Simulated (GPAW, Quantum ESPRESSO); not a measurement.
# O K ELNES/XANES of NaHO (Cmcm) from DFT, part 6 of 6

Aim: the O K edge of NaHO (Cmcm) by two routes, a Lanczos recursion (XSpectra) and a sum over empty bands (GPAW), to see which features are robust.

Quantum ESPRESSO 7.5 and GPAW 26.7.0; core-hole supercells, plane-wave PAW LDA.

So far. Step 15 (Spectrum with FCH, O atom 3 (GPAW)): Main maxima below 24 eV (height): 1.0 eV (1.56), 2.7 eV (1.09), 4.7 eV (1.63), 6.4 eV (1.74), 13.7 eV (1.30) and 19.0 eV (0.99).  Step 15 (Spectrum with FCH, O atom 3 (GPAW)): The hole costs E(hole) − E(ground) = 532.68 eV, and the lowest empty level of the hole cell on the spectrum's mesh lies at 2.10 eV, which puts the zero at 534.78 eV. With the free-atom term of -8.83 eV for this edge, the photon energy is 525.95 eV.

## (16) Excitation energy, O atom 3 (GPAW)

Level of this step: plane-wave PAW DFT, LDA, self-consistent field (GPAW).

With the excited electron kept in the cell the system stays neutral, and the energy difference is an excitation energy by itself. In a small cell that electron takes up a good share of the lowest empty band, or all of one, which shifts the value from the true onset.

Changed against the first core-hole run: core hole to XCH, with the smearing that suits a partly filled band.

Contents of scf.py:

```python
import numpy as np
from ase import Atoms
from ase.parallel import parprint, paropen
from gpaw import GPAW, PW, FermiDirac, Mixer, MixerDif, setup_paths
from gpaw.test import gen
setup_paths.insert(0, '.')
gen('O', name='fch1s', xcname='LDA', corehole=(1, 0, 1), write_xml=True)
from gpaw.mpi import world
world.barrier()

atoms = Atoms('Na8O8H8',
    cell=[[1.68429369, -5.45125842, 3.3531446],
     [1.68429369, 5.45125842, 3.3531446],
     [-6.73717477, 0, 0]],
    scaled_positions=[[0.285689, 0.964311, 0.8125],
     [0.785689, 0.464311, 0.0625],
     [0.285689, 0.964311, 0.3125],
     [0.785689, 0.464311, 0.5625],
     [0.214311, 0.535689, 0.9375],
     [0.714311, 0.035689, 0.1875],
     [0.214311, 0.535689, 0.4375],
     [0.714311, 0.035689, 0.6875],
     [0.00547435, 0.74452565, 0.9375],
     [0.50547435, 0.24452565, 0.1875],
     [0.00547435, 0.74452565, 0.4375],
     [0.50547435, 0.24452565, 0.6875],
     [0.49452565, 0.75547435, 0.8125],
     [0.99452565, 0.25547435, 0.0625],
     [0.49452565, 0.75547435, 0.3125],
     [0.99452565, 0.25547435, 0.5625],
     [0.58304366, 0.66695634, 0.8125],
     [0.08304366, 0.16695634, 0.0625],
     [0.58304366, 0.66695634, 0.3125],
     [0.08304366, 0.16695634, 0.5625],
     [0.91695634, 0.83304366, 0.9375],
     [0.41695634, 0.33304366, 0.1875],
     [0.91695634, 0.83304366, 0.4375],
     [0.41695634, 0.33304366, 0.6875]],
    pbc=True)
atoms.calc = calc = GPAW(legacy_gpaw=True, mode=PW(500, force_complex_dtype=True), xc='LDA', setups={8: 'fch1s'},
    kpts={'size': (3, 3, 3), 'gamma': True}, occupations=FermiDirac(0.04),
    charge=-1, mixer=Mixer(0.1, 5, 50), maxiter=150,
    convergence={'density': 0.0001, 'eigenstates': 1e-6}, txt='scf.txt')
energy = atoms.get_potential_energy() + calc.get_reference_energy()
ef = calc.get_fermi_level()
out = dict(energy=energy, fermi=ef, forces=atoms.get_forces().tolist())
parprint(f'all-electron energy {energy:.4f} eV, Fermi level {ef:.4f} eV')
ev = np.array([[calc.get_eigenvalues(k, s) for k in range(len(calc.get_ibz_k_points()))] for s in range(calc.get_number_of_spins())])
out['homo'], out['lumo'], out['counts'] = ev[ev < ef].max(), ev[ev > ef].min(), sorted(set((ev < ef).sum((0, 2)).tolist()))
out['filled'] = (ev[:, 0] < ef).sum(1).tolist()
import json
with paropen('out.json', 'w') as f:
    json.dump(out, f)
```

The run is started by

```bash
> OMP_NUM_THREADS=1 mpirun -n 4 gpaw python scf.py
```

Numbers of over 12 decimals in the logs are rounded to 6 here.

Output:

```text
Input parameters:
  charge: -1
  convergence: {density: 0.0001,
                eigenstates: 1e-06}
  kpts: {gamma: True,
         size: (3, 3, 3)}
  maxiter: 150
  mixer: {backend: pulay,
          beta: 0.1,
          method: separate,
          nmaxold: 5,
          weight: 50}
  mode: {ecut: 500.0,
         force_complex_dtype: True,
         name: pw}
  occupations: {fixmagmom: False,
[...]
--------------------------------
2s(2) :    -1.594915     1.065643
*s    :    -0.594915
2p(4) :    -1.067100     0.787205
*p    :    -0.067100
*d    :     0.000000
--------------------------------

Diagonalizing with gridspacing h=0.050

state   all-electron     PAW
-------------------------------
2s:      -1.594915    -1.596334
2p:      -1.067100    -1.073375
*d:                   -0.060686
*f:                   -0.013559
-------------------------------
all-electron energy -51090.4609 eV, Fermi level 3.3189 eV
[key lines of the parts left out:]
Converged after 15 iterations.
Dipole moment: (-0.184867, 0.681240, 0.277176) |e|*Ang
Free energy:   -131.165685
Fermi level: 3.31890
```

The total-energy difference is 535.56 eV. With the free-atom term of -8.83 eV for this edge, the photon energy is 526.73 eV.

## (17) The two programs side by side

The line shapes differ (Lorentzian half width 0.4 eV up to 4 eV, rising linearly to 1.75 eV at 25 eV (not a setting of the program: the run's 0.4 eV curve was folded afterwards with a further Lorentzian above 4 eV), against Gaussian full width 0.9 eV up to 4 eV, rising linearly to 3.5 eV at 25 eV), so both get a further Gaussian of 1.5 eV full width before they are compared; the Lorentzian tails remain.

| E (eV) | XSpectra | GPAW |
| --- | --- | --- |
| -2.00 | 0.08 | 0.00 |
| -1.25 | 0.13 | 0.02 |
| -0.50 | 0.28 | 0.15 |
| 0.25 | 0.63 | 0.57 |
| 1.00 | 0.95 | 0.95 |
| 1.75 | 0.96 | 0.89 |
| 2.50 | 1.02 | 0.91 |
| 3.25 | 1.18 | 1.09 |
| 4.00 | 1.38 | 1.32 |
| 4.75 | 1.51 | 1.49 |
| 5.50 | 1.51 | 1.53 |
| 6.25 | 1.48 | 1.55 |
| 7.00 | 1.32 | 1.38 |
| 7.75 | 1.05 | 1.00 |
| 8.50 | 0.80 | 0.65 |
| 9.25 | 0.67 | 0.49 |
| 10.00 | 0.69 | 0.54 |
| 10.75 | 0.77 | 0.69 |
| 11.50 | 0.85 | 0.81 |
| 12.25 | 0.93 | 0.95 |
| 13.00 | 1.03 | 1.13 |
| 13.75 | 1.06 | 1.21 |
| 14.50 | 1.00 | 1.11 |
| 15.25 | 0.90 | 0.95 |
| 16.00 | 0.83 | 0.84 |
| 16.75 | 0.82 | 0.83 |
| 17.50 | 0.83 | 0.88 |
| 18.25 | 0.85 | 0.94 |
| 19.00 | 0.85 | 0.97 |
| 19.75 | 0.82 | 0.96 |
| 20.50 | 0.79 | 0.92 |
| 21.25 | 0.75 | 0.86 |
| 22.00 | 0.70 | 0.80 |
| 22.75 | 0.65 | 0.73 |
| 23.50 | 0.59 | 0.65 |
| 24.25 | 0.54 | 0.59 |
| 25.00 | 0.50 | 0.53 |
| 25.75 | 0.47 | 0.49 |
| 26.50 | 0.45 | 0.47 |
| 27.25 | 0.44 | 0.45 |
| 28.00 | 0.43 | 0.44 |
| 28.75 | 0.42 | 0.45 |
| 29.50 | 0.43 | 0.46 |
| 30.25 | 0.43 | 0.48 |
| 31.00 | 0.44 | 0.51 |
| 31.75 | 0.45 | 0.53 |

|  | XSpectra | GPAW |
| --- | --- | --- |
| k mesh of the spectrum | 4×4×4 | 4×4×4 |
| cutoff (eV) | 844 | 500 |
| highest intensity below 16 eV after the common broadening, eV (height) | 5.1 (1.51) | 6.1 (1.56) |
| zero, corrected photon energy (eV) | 525.7 | 526.0 |
| core time, hole field and spectrum | 65 min | – |

## (18) With and without the hole

XSpectra's curves. Both curves are counted from their own zero, so only the shift of weight within the empty states shows.

| E (eV) | no hole | FCH |
| --- | --- | --- |
| -2.0 | 0.04 | 0.06 |
| -1.0 | 0.05 | 0.11 |
| 0.0 | 0.11 | 0.33 |
| 1.0 | 0.32 | 1.36 |
| 2.0 | 0.65 | 0.69 |
| 3.0 | 0.87 | 1.04 |
| 4.0 | 0.93 | 1.28 |
| 5.0 | 1.05 | 1.50 |
| 6.0 | 1.60 | 1.51 |
| 7.0 | 1.89 | 1.39 |
| 8.0 | 1.72 | 0.96 |
| 9.0 | 0.78 | 0.54 |
| 10.0 | 0.62 | 0.51 |
| 11.0 | 0.94 | 0.93 |
| 12.0 | 0.71 | 0.78 |
| 13.0 | 1.03 | 1.15 |
| 14.0 | 1.26 | 1.33 |
| 15.0 | 1.17 | 0.88 |
| 16.0 | 1.00 | 0.74 |
| 17.0 | 0.81 | 0.76 |
| 18.0 | 0.97 | 0.90 |
| 19.0 | 1.18 | 0.98 |
| 20.0 | 1.09 | 0.95 |
| 21.0 | 1.09 | 0.83 |
| 22.0 | 1.05 | 0.78 |
| 23.0 | 1.07 | 0.69 |
| 24.0 | 0.80 | 0.54 |
| 25.0 | 0.68 | 0.47 |
| 26.0 | 0.65 | 0.51 |
| 27.0 | 0.52 | 0.41 |
| 28.0 | 0.47 | 0.38 |
| 29.0 | 0.46 | 0.40 |
| 30.0 | 0.47 | 0.43 |
| 31.0 | 0.46 | 0.47 |
| 32.0 | 0.51 | 0.50 |

With each curve scaled to its own mean, the area from −2 to 6 eV with the hole is 7.0 against 4.6, and the centre of weight from −1 to 20 eV moves by -1.1 eV: the hole pulls the absorber's empty states down.

## (19) What came out

```yaml
absorber_and_edge: O K, atom 3 of the ground-state input (counted from 1)
surroundings: 1 H at 0.97 Å, 1 Na at 2.28 Å and 4 Na at 2.40 Å (distorted octahedral, site symmetry m2m)
highest_intensity_below_16_ev_xspectra_narrow_line: 6.5 eV above the zero, height 1.73
photon_energy_of_the_zero_with_the_added_terms: 525.7 eV (raw 534.6 eV; LDA puts this hole about 4 eV below PBE, itself good to a few eV)
```

What this shows: The two programs agree closely: 9 % r.m.s. remains over the first 14 eV after a relative shift of 0.0 eV, and their photon-energy zeros differ by 0.2 eV. In XSpectra the O K edge of atom 3, with 1 H at 0.97 Å, 1 Na at 2.28 Å and 4 Na at 2.40 Å (distorted octahedral, site symmetry m2m), has its highest intensity of the first 16 eV at 6.5 eV above the zero, near 532 eV in photon energy (LDA puts this hole about 4 eV below PBE, itself good to a few eV), 1.7 times the mean level of the first 20 eV (Lorentzian half width 0.4 eV). In XSpectra: With each curve scaled to its own mean, the area from −2 to 6 eV with the hole is 7.0 against 4.6, and the centre of weight from −1 to 20 eV moves by -1.1 eV: the hole pulls the absorber's empty states down. In GPAW: With each curve scaled to its own mean, the area from −2 to 6 eV with the hole is 6.8 against 4.3, and the centre of weight from −1 to 20 eV moves by -1.0 eV: the hole pulls the absorber's empty states down. In XSpectra the neutral-cell energy lies +0.8 eV from the charged-cell zero, a gap made of the charged-cell error and of where the added electron settles. In GPAW the neutral-cell energy lies +0.8 eV from the charged-cell zero, a gap made of the charged-cell error and of where the added electron settles. In XSpectra, at the O K edge of atom 3 polarisation matters most near 1.0 eV, where the curves differ by 3.8 on this scale. The structure is a computed Materials Project entry and may be a hypothetical form.

[Banner, clock and machine lines of the logs are left out without a mark of their own.]

[Logs are printed without paths, hosts, clocks, repeated set-up lines and the standing remarks that a program may print on its own settings, such as how far it seeks lower states.]

[Hosts, paths, dates, database ids (printed as entryN), source tags and the programs' standing remarks are cut or masked in the printed files.]

[Lists of maxima count a maximum above −3 eV only where it reaches 4 % of the highest in the window and stands out from its surroundings by 2 % of it (1.5 % where it reaches 55 %); shoulders and weaker maxima are passed over, and of the rest the first, up to two pre-edge ones and the few strongest are named.]
